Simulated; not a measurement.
**Al2O3 (R-3c): Sb_Al, q = +2**

One charge state (+2) of a substitutional impurity in Al2O3 (R-3c), run in a cell of 80 host atoms with 1 Al taken out and 1 Sb put in.

Method: plane-wave PAW DFT, PBEsol; relaxation and single points of a defect supercell at fixed charge in a uniform background.

## Step 1: Starting point

The cell holds 80 atoms: 31 Al, 1 Sb and 48 O. Cell: a = 10.278 Å, b = 10.278 Å, c = 10.278 Å, α = 55.3°, β = 55.3°, γ = 55.3°. It derives from Al2O3 (space group R-3c). Nearest the centre at fractional (0.426, 0.426, 0.426): Sb2 at 0.00 Å, O49 at 1.86 Å, O20 at 1.86 Å, O26 at 1.86 Å, O47 at 1.97 Å, O25 at 1.97 Å, O18 at 1.97 Å, Al1 at 2.66 Å. The cell carries charge +2.

The host's dielectric constants go in as inputs: (3.29, 3.29, 3.26) for the electrons alone, (9.66, 9.66, 11.75) with the ions, from a response run on this crystal (DFPT, PBEsol) at that run's own cell.

The cell's shortest repeat is 9.5 Å.

## Step 2: Relaxing the atoms, PBEsol

Each atom starts 0.05 Å or so off its site in a random direction: a symmetric start keeps its symmetry, and would miss off-centre moves and Jahn–Teller distortions. Forces are taken at one point at (¼, ¼, ¼). The cell holds 2 electrons fewer than the neutral one, with a uniform background that keeps it neutral on the whole.

The input, qp2.relax/input.yaml:

```yaml
crystal:
  lattice:
    - [4.77330533, 2.75586912, 8.67524507]
    - [-4.77330533, 2.75586912, 8.67524507]
    - [0.0, -5.51173823, 8.67524507]
  atoms:
    - { symbol: Al, position: [0.3239766, 0.3239766, 0.3239766] }
    - { symbol: Sb, position: [0.4260234, 0.4260234, 0.4260234] }
    - { symbol: Al, position: [0.0739766, 0.0739766, 0.0739766] }
    - { symbol: Al, position: [0.1760234, 0.1760234, 0.1760234] }
    - { symbol: O, position: [0.22208415, 0.02791585, 0.375] }
    - { symbol: O, position: [0.47208415, 0.125, 0.27791585] }
    - { symbol: O, position: [0.02791585, 0.375, 0.22208415] }
    - { symbol: O, position: [0.375, 0.22208415, 0.02791585] }
    - { symbol: O, position: [0.125, 0.27791585, 0.47208415] }
    - { symbol: O, position: [0.27791585, 0.47208415, 0.125] }
    - { symbol: Al, position: [0.3239766, 0.3239766, 0.8239766] }
    - { symbol: Al, position: [0.4260234, 0.4260234, 0.9260234] }
    - { symbol: Al, position: [0.0739766, 0.0739766, 0.5739766] }
    - { symbol: Al, position: [0.1760234, 0.1760234, 0.6760234] }
    - { symbol: O, position: [0.22208415, 0.02791585, 0.875] }
    - { symbol: O, position: [0.47208415, 0.125, 0.77791585] }
    - { symbol: O, position: [0.02791585, 0.375, 0.72208415] }
    - { symbol: O, position: [0.375, 0.22208415, 0.52791585] }
    - { symbol: O, position: [0.125, 0.27791585, 0.97208415] }
    - { symbol: O, position: [0.27791585, 0.47208415, 0.625] }
    - { symbol: Al, position: [0.3239766, 0.8239766, 0.3239766] }
    - { symbol: Al, position: [0.4260234, 0.9260234, 0.4260234] }
    - { symbol: Al, position: [0.0739766, 0.5739766, 0.0739766] }
    - { symbol: Al, position: [0.1760234, 0.6760234, 0.1760234] }
    - { symbol: O, position: [0.22208415, 0.52791585, 0.375] }
    - { symbol: O, position: [0.47208415, 0.625, 0.27791585] }
    - { symbol: O, position: [0.02791585, 0.875, 0.22208415] }
    - { symbol: O, position: [0.375, 0.72208415, 0.02791585] }
    - { symbol: O, position: [0.125, 0.77791585, 0.47208415] }
    - { symbol: O, position: [0.27791585, 0.97208415, 0.125] }
    - { symbol: Al, position: [0.3239766, 0.8239766, 0.8239766] }
    - { symbol: Al, position: [0.4260234, 0.9260234, 0.9260234] }
    - { symbol: Al, position: [0.0739766, 0.5739766, 0.5739766] }
    - { symbol: Al, position: [0.1760234, 0.6760234, 0.6760234] }
    - { symbol: O, position: [0.22208415, 0.52791585, 0.875] }
    - { symbol: O, position: [0.47208415, 0.625, 0.77791585] }
    - { symbol: O, position: [0.02791585, 0.875, 0.72208415] }
    - { symbol: O, position: [0.375, 0.72208415, 0.52791585] }
    - { symbol: O, position: [0.125, 0.77791585, 0.97208415] }
    - { symbol: O, position: [0.27791585, 0.97208415, 0.625] }
    - { symbol: Al, position: [0.8239766, 0.3239766, 0.3239766] }
    - { symbol: Al, position: [0.9260234, 0.4260234, 0.4260234] }
    - { symbol: Al, position: [0.5739766, 0.0739766, 0.0739766] }
    - { symbol: Al, position: [0.6760234, 0.1760234, 0.1760234] }
    - { symbol: O, position: [0.72208415, 0.02791585, 0.375] }
    - { symbol: O, position: [0.97208415, 0.125, 0.27791585] }
    - { symbol: O, position: [0.52791585, 0.375, 0.22208415] }
    - { symbol: O, position: [0.875, 0.22208415, 0.02791585] }
    - { symbol: O, position: [0.625, 0.27791585, 0.47208415] }
    - { symbol: O, position: [0.77791585, 0.47208415, 0.125] }
    - { symbol: Al, position: [0.8239766, 0.3239766, 0.8239766] }
    - { symbol: Al, position: [0.9260234, 0.4260234, 0.9260234] }
    - { symbol: Al, position: [0.5739766, 0.0739766, 0.5739766] }
    - { symbol: Al, position: [0.6760234, 0.1760234, 0.6760234] }
    - { symbol: O, position: [0.72208415, 0.02791585, 0.875] }
    - { symbol: O, position: [0.97208415, 0.125, 0.77791585] }
    - { symbol: O, position: [0.52791585, 0.375, 0.72208415] }
    - { symbol: O, position: [0.875, 0.22208415, 0.52791585] }
    - { symbol: O, position: [0.625, 0.27791585, 0.97208415] }
    - { symbol: O, position: [0.77791585, 0.47208415, 0.625] }
    - { symbol: Al, position: [0.8239766, 0.8239766, 0.3239766] }
    - { symbol: Al, position: [0.9260234, 0.9260234, 0.4260234] }
    - { symbol: Al, position: [0.5739766, 0.5739766, 0.0739766] }
    - { symbol: Al, position: [0.6760234, 0.6760234, 0.1760234] }
    - { symbol: O, position: [0.72208415, 0.52791585, 0.375] }
    - { symbol: O, position: [0.97208415, 0.625, 0.27791585] }
    - { symbol: O, position: [0.52791585, 0.875, 0.22208415] }
    - { symbol: O, position: [0.875, 0.72208415, 0.02791585] }
    - { symbol: O, position: [0.625, 0.77791585, 0.47208415] }
    - { symbol: O, position: [0.77791585, 0.97208415, 0.125] }
    - { symbol: Al, position: [0.8239766, 0.8239766, 0.8239766] }
    - { symbol: Al, position: [0.9260234, 0.9260234, 0.9260234] }
    - { symbol: Al, position: [0.5739766, 0.5739766, 0.5739766] }
    - { symbol: Al, position: [0.6760234, 0.6760234, 0.6760234] }
    - { symbol: O, position: [0.72208415, 0.52791585, 0.875] }
    - { symbol: O, position: [0.97208415, 0.625, 0.77791585] }
    - { symbol: O, position: [0.52791585, 0.875, 0.72208415] }
    - { symbol: O, position: [0.875, 0.72208415, 0.52791585] }
    - { symbol: O, position: [0.625, 0.77791585, 0.97208415] }
    - { symbol: O, position: [0.77791585, 0.97208415, 0.625] }
  host:
    repeats: [2, 2, 2]
    atoms:
      - { symbol: Al, position: [0.6479532, 0.6479532, 0.6479532] }
      - { symbol: Al, position: [0.8520468, 0.8520468, 0.8520468] }
      # ... 8 more atoms of the perfect host
total_charge: 2
basis:
  ecutwfc: 420
  xc_grid: 2
hamiltonian:
  xc: pbesol
  pseudopotentials: { kind: paw, paw: { folder: soft_1 }, xc_functional: pbe }
kpoints:
  mp_grid: { grid: [1, 1, 1], shift: [0.25, 0.25, 0.25] }
scf:
  occupations: { method: fixed }
  max_iter: 60
output:
  forces: true
  charged_corrections:
    epsilon: [3.29, 3.29, 3.26]
    static_epsilon: [9.66, 9.66, 11.75]
    defect_position: [0.426023, 0.426023, 0.426023]
relax:
  f_tol: 0.02
  max_steps: 80
  random_displacement: { amplitude: 0.05, seed: 5413 }
checkpoint:
  write: "../qp2.relax.run"
  compress: false
  write_wavefunctions: true
  write_every: 100000
```

Started as:

```
$ dft run input.yaml --threads 4 --pin off --max-ram 7536MiB --backend cpu --events-out ev --progress --plain --runs-dir out
```

Numbers of over 12 decimals in the logs are rounded to 6 here.

Log:

```text
[... repeated set-up lines and file paths are left out, and long positions are rounded to six places ...]
Engine: dft, aarch64-unknown-linux-gnu
Pseudopotentials: kind: paw
Pseudopotential: Al, paw, valence charge 3, recommended cutoff 420 eV (normal), soft_1/Al.paw
Pseudopotential: Sb, paw, valence charge 15, recommended cutoff 420 eV (normal), soft_1/Sb.paw
Pseudopotential: O, paw, valence charge 6, recommended cutoff 420 eV (normal), soft_1/O.paw
Functional definition: PBEsol
  exchange = pbesol_x
  correlation = pbesol_c
Crystal: 80 atoms, lattice volume = 684.717 Å³
Basis set: ecut = 420 eV, 13355 PW (Γ), exchange–correlation on 144×144×144 points (8 copies of the dense FFT grid, shifted against one another)
Bands: 277, of which v1, the nominal top of the filled ones, is band 197 counted from 1 (196 counted from 0)
Symmetry: 1 space group operations
k-points: 1
Non-local potential: Al, projectors of the file, l = 0: 2, l = 1: 2, l = 2: 1
Non-local potential: Sb, projectors of the file, l = 0: 2, l = 1: 2, l = 2: 2, l = 3: 1
Non-local potential: O, projectors of the file, l = 0: 2, l = 1: 2, l = 2: 1
PAW form: soft (Blöchl's): semilocal exchange-correlation on the pseudo side does not see the compensation charge
PAW frozen core: Al, regenerated for the run's functional, and the local potential with it (the file was generated under x = pbe(κ = 0.804, μ = 0.219515), c = pbe(β = 0.066725))
PAW frozen core: Sb, regenerated for the run's functional, and the local potential with it (the file was generated under x = pbe(κ = 0.804, μ = 0.219515), c = pbe(β = 0.066725))
PAW frozen core: O, regenerated for the run's functional, and the local potential with it (the file was generated under x = pbe(κ = 0.804, μ = 0.219515), c = pbe(β = 0.066725))
PAW one-centre angular grid: Al, 110 points (default); XC on 64 Gauss nodes
PAW one-centre angular grid: Sb, 590 points (default); XC on 64 Gauss nodes
PAW one-centre angular grid: O, 110 points (default); XC on 64 Gauss nodes
Initial density: superposition of atomic densities (chi_scale 0.1, normalization cell, long waves kept (reshape's long-wave potential 0.33 eV rms))
Initial wavefunctions: pseudopotential atomic-orbital guess
Functional: x = pbesol(κ = 0.804, μ = 0.123457), c = pbesol(β = 0.046)
SCF iter   1: F=—  HF=-49755.717269 eV  |F-HF|=—  |Δ(HF+E_count)|=         —  Δρ=1.27e-1  dr2=1.04e2  ethr=3.10e-3  ⟨swp⟩=5.0  Hψ=897  notcnv=0  defer=78
preconditioner: auto → Resta (q_TF=auto, 2.488 Å⁻¹)  ε∞=3.3  [insulator: Δε(μ)=4.822 eV  Ē_g=18.332 eV  n_scr=174 (ndim 8)  ℏωp=27.8 eV  f_vac=0.000  ε∞_Penn≈3.3]
SCF iter   2: F=—  HF=-49726.955294 eV  |F-HF|=—  |Δ(HF+E_count)|=    2.88e1  Δρ=4.35e-2  dr2=6.69e0  ethr=3.10e-3  ⟨swp⟩=3.0  Hψ=490  notcnv=0  defer=78
SCF iter   3: F=—  HF=-49725.372070 eV  |F-HF|=—  |Δ(HF+E_count)|=    1.58e0  Δρ=2.15e-2  dr2=1.84e0  ethr=1.70e-3  ⟨swp⟩=2.0  Hψ=287  notcnv=0  defer=78
SCF iter   4: F=—  HF=-49725.018199 eV  |F-HF|=—  |Δ(HF+E_count)|=   3.54e-1  Δρ=1.98e-3  dr2=1.64e-2  ethr=4.67e-4  ⟨swp⟩=3.0  Hψ=402  notcnv=0  defer=78
SCF iter   5: F=—  HF=-49725.023222 eV  |F-HF|=—  |Δ(HF+E_count)|=   5.02e-3  Δρ=9.65e-4  dr2=4.32e-3  ethr=4.15e-6  ⟨swp⟩=2.0  Hψ=397  notcnv=0  defer=78
SCF iter   6: F=—  HF=-49725.024219 eV  |F-HF|=—  |Δ(HF+E_count)|=   9.98e-4  Δρ=3.03e-4  dr2=5.01e-4  ethr=1.10e-6  ⟨swp⟩=2.0  Hψ=470  notcnv=0  defer=78
SCF iter   7: F=—  HF=-49725.024343 eV  |F-HF|=—  |Δ(HF+E_count)|=   1.24e-4  Δρ=7.64e-5  dr2=3.92e-5  ethr=1.27e-7  ⟨swp⟩=2.0  Hψ=400  notcnv=0  defer=78
SCF iter   8: F=—  HF=-49725.024362 eV  |F-HF|=—  |Δ(HF+E_count)|=   1.93e-5  Δρ=4.92e-5  dr2=1.22e-5  ethr=2.54e-9  ⟨swp⟩=4.0  Hψ=867  notcnv=0
SCF iter   9: F=-49725.024361 eV  HF=-49725.024361 eV  |F-HF|=1.82e-8  |Δ(HF+E_count)|=   1.78e-6  Δρ=5.78e-6  dr2=1.73e-7  ethr=2.54e-9  ⟨swp⟩=4.0  Hψ=864  notcnv=0
SCF 1 converged in 9 iterations: F = -49725.024361 eV  dr2 = 1.73e-7
  greatest PAW one-centre occupation: 1.000 electrons in one spin orbital (limit 2), on the Sb atom at site 1 (counted from 0), in its partial waves of l = 2
relax step   1: F+E_penalty+E_count = -49725.02436052 eV  Δ(F+E_penalty+E_count) = +0.000e0 eV  max|allowed force component| = 4.228e0 eV/Å  Δτ_max = 0.0000 Å  (9 SCF iters, dr2 threshold 1.00e-5 eV, accepted)
[... the SCF cycles and remarks between the steps are left out from here to the last step ...]
relax step   2: F+E_penalty+E_count = -49727.75671079 eV  Δ(F+E_penalty+E_count) = -2.732e0 eV  max|allowed force component| = 1.931e0 eV/Å  Δτ_max = 0.0941 Å  (6 SCF iters, dr2 threshold 1.00e-4 eV, accepted)
relax step   3: F+E_penalty+E_count = -49728.76085545 eV  Δ(F+E_penalty+E_count) = -1.004e0 eV  max|allowed force component| = 1.698e-1 eV/Å  Δτ_max = 0.0858 Å  (6 SCF iters, dr2 threshold 1.00e-4 eV, accepted)
relax step   4: F+E_penalty+E_count = -49728.76589193 eV  Δ(F+E_penalty+E_count) = -5.036e-3 eV  max|allowed force component| = 3.516e-2 eV/Å  Δτ_max = 0.0111 Å  (5 SCF iters, dr2 threshold 1.80e-6 eV, accepted)
SCF iter   1: F=—  HF=-49728.765819 eV  |F-HF|=—  |Δ(HF+E_count)|=         —  Δρ=1.88e-4  dr2=2.62e-4  ethr=4.41e-7  ⟨swp⟩=4.0  Hψ=543  notcnv=0  defer=78
SCF iter   2: F=—  HF=-49728.765743 eV  |F-HF|=—  |Δ(HF+E_count)|=   7.63e-5  Δρ=7.41e-5  dr2=4.47e-5  ethr=6.65e-8  ⟨swp⟩=2.0  Hψ=405  notcnv=0  defer=74
SCF iter   3: F=—  HF=-49728.766212 eV  |F-HF|=—  |Δ(HF+E_count)|=   4.69e-4  Δρ=1.97e-5  dr2=2.93e-6  ethr=1.14e-8  ⟨swp⟩=2.0  Hψ=399  notcnv=0  defer=74
SCF iter   4: F=—  HF=-49728.766211 eV  |F-HF|=—  |Δ(HF+E_count)|=   4.95e-7  Δρ=7.49e-6  dr2=3.23e-7  ethr=7.45e-10  ⟨swp⟩=2.0  Hψ=400  notcnv=0  defer=74
SCF iter   5: F=-49728.766211 eV  HF=-49728.766211 eV  |F-HF|=1.02e-8  |Δ(HF+E_count)|=   6.51e-8  Δρ=1.66e-6  dr2=1.73e-8  ethr=2.54e-11  ⟨swp⟩=4.0  Hψ=866  notcnv=0
SCF 5 converged in 5 iterations: F = -49728.766211 eV  dr2 = 1.73e-8
relax step   5: F+E_penalty+E_count = -49728.76621135 eV  Δ(F+E_penalty+E_count) = -3.194e-4 eV  max|allowed force component| = 5.695e-3 eV/Å  Δτ_max = 0.0015 Å  (5 SCF iters, accepted)
NSCF: frozen V_eff on 1 k-points
the band table was solved once a step of the walk had ended and its energy, with any forces and stress, was formed, with the checks that follow a solve (1428 applications of the Hamiltonian). They found nothing against the state; [...]
SCF converged after 5 iterations
Free energy (F): -49728.766211 eV
Harris-Foulkes:  -49728.766211 eV  (|F-HF|=1.02e-8)
Internal energy: -49728.766211 eV  (E = F + TS)
E sigma→0 (E₀):  -49728.766211 eV
Fermi energy:    7.807577 eV
--- Per-component energies (eV) ---
  E_band       = 344.767960
  E_kinetic    = 9210.090360
  E_local      = -17617.973424  (includes V_loc(G=0)·N_el)
  E_nonlocal   = 3211.658748
  E_hartree    = 6789.312207
  E_xc         = -4721.107672
  E_vxc        = -5450.897788  (∫ρ·V_xc dr)
  E_paw        = -26194.809355  (= ΣΔE_a)
  E_vpaw       = -2586.775358  (= ΣTr[D̂ρ^β])
  E_aug_tail   = 0.038077  (compensation charges beyond the density's cutoff)
  E_ewald      = -20408.594138
  E_core_change = 2.618986  (= ΣΔE_core)
  E_smearing   = -0.000000  (= −TS)
  E_closure    = 0.000000  (closes the sum)
  E_deformation_potential = 37.713893  (in the stress; not in F)
  Σ components = -49728.766211   (vs F -49728.766211, Δ=0.00e0)
--- Forces (eV/Å), atoms counted from 1 ---
  atom   1  Al     0.00006040     0.00000011     0.00107974
  atom   2  Sb    -0.00010163     0.00028100    -0.00569539
  [... 15 atoms left out ...]
  atom  18  O     -0.00142135     0.00160350     0.00110006
  [... 1 atom left out ...]
  atom  20  O     -0.00051169    -0.00061954     0.00012195
  [... 4 atoms left out ...]
  atom  25  O      0.00235877     0.00034717     0.00130221
  atom  26  O     -0.00029175     0.00057967     0.00023065
  [... 20 atoms left out ...]
  atom  47  O     -0.00068395    -0.00217662     0.00117504
  [... 1 atom left out ...]
  atom  49  O      0.00071702    -0.00009917     0.00020008
  [... 3 atoms left out ...]
  atom  53  Al     0.00049649    -0.00051236    -0.00101983
  [... 9 atoms left out ...]
  atom  63  Al     0.00030592     0.00063628    -0.00111891
  [... 17 atoms left out ...]
  max |Σ_I F_I| component: 3.34e-5 eV/Å
--- Charged-cell corrections in eV (Makov–Payne, q = +2.000 e, ε = [9.660, 9.660, 11.750]) ---
  F (periodic)     = -49728.766211  (uncorrected; the corrections below are reported, never added to it)
  E_corr1          = +0.915199  (monopole, q²α_M/2ε̄L, of the cell on which ε is isotropic)
  F Makov-Payne    = -49727.851013  (F + E_corr1; no measured alignment; for a localised charge, not one spread in a band: unchecked)
  no potential alignment in this run, which stands beside a crystal: run the host's input off dft write-host-input, and read the two finished runs by dft place-levels (neither reads a slab, a wire or a sheet, whose cell leaves a vacuum)
--- Band table (eV) ---
  k-point 0: bands = ["-20.9378", "-20.9378", "-20.7407", "-20.7057", [... 269 left out ...] "20.7175", "20.8473", "20.8735", "20.9138"]
--- Relaxed structure (5 steps of the walk, 5 accepted, 0 SCFs on fresh bases) ---
  F+E_penalty+E_count = -49728.76621135 eV   max|allowed force component| = 5.695e-3 eV/Å
  atoms:
    - { symbol: Al, position: [0.317457, 0.318344, 0.318448] }
    - { symbol: Sb, position: [0.425565, 0.426448, 0.426558] }
    [... 15 atoms left out ...]
    - { symbol: O, position: [0.379176, 0.215595, 0.527965] }
    [... 1 atom left out ...]
    - { symbol: O, position: [0.271752, 0.470053, 0.635434] }
    [... 4 atoms left out ...]
    - { symbol: O, position: [0.214710, 0.527857, 0.380167] }
    - { symbol: O, position: [0.469170, 0.635325, 0.272742] }
    [... 20 atoms left out ...]
    - { symbol: O, position: [0.526972, 0.380061, 0.215703] }
    [... 1 atom left out ...]
    - { symbol: O, position: [0.634442, 0.272635, 0.470162] }
    [... 3 atoms left out ...]
    - { symbol: Al, position: [0.581400, 0.058719, 0.580945] }
    [... 9 atoms left out ...]
    - { symbol: Al, position: [0.579952, 0.582286, 0.058828] }
    [... 17 atoms left out ...]
```

Run time: 40 s. Hardware: 4 threads of Arm Neoverse V2, shared host; peak memory 1.4 GiB.

Step by step:

| step | energy less that of the first step (eV) | largest force component (eV/Å) |
| --- | --- | --- |
| 1 | 0.0000 | 4.2277 |
| 2 | -2.7323 | 1.9309 |
| 3 | -3.7365 | 0.1698 |
| 4 | -3.7415 | 0.0352 |
| 5 | -3.7418 | 0.0057 |

The atoms that moved most (Å, from the sites as typed, ahead of the random displacement, the mean shift of all atoms taken out):

| atom | dx | dy | dz | length |
| --- | --- | --- | --- | --- |
| Al1 | 0.000 | 0.000 | -0.159 | 0.159 |
| Al33 | -0.106 | -0.069 | -0.013 | 0.127 |
| Al53 | 0.112 | -0.057 | -0.013 | 0.127 |
| Al63 | -0.007 | 0.126 | -0.013 | 0.127 |
| Al41 | 0.035 | 0.057 | 0.046 | 0.081 |
| Al11 | 0.032 | -0.059 | 0.046 | 0.081 |
| Al21 | -0.067 | 0.002 | 0.046 | 0.081 |
| O49 | 0.074 | 0.025 | 0.014 | 0.080 |

The largest force component ends at 0.0057 eV/Å, within the tolerance of 0.02 eV/Å. The energy fell by 3.74 eV, counted from the randomly displaced start.

Neighbours of Sb2 at the end:

| atom | distance (Å) |
| --- | --- |
| O20 | 1.933 |
| O49 | 1.933 |
| O26 | 1.933 |
| O18 | 2.013 |
| O47 | 2.013 |
| O25 | 2.013 |
| Al1 | 2.814 |
| Al53 | 2.925 |
| Al63 | 2.925 |
| Al33 | 2.925 |

[end of part 1 of 2]

[Logs are printed without paths, hosts, clocks, repeated set-up lines and the standing remarks that a program may print on its own settings, such as how far it seeks lower states.]

[Hosts, paths, dates, database ids (printed as entryN), source tags and the programs' standing remarks are cut or masked in the printed files.]

[A defect's name tells the site on which it was built; relaxed atoms can leave that site.]

[For some hosts the program warned that the k-mesh of the response run may be too coarse for force constants and the static dielectric constant; such warnings are not shown here.]
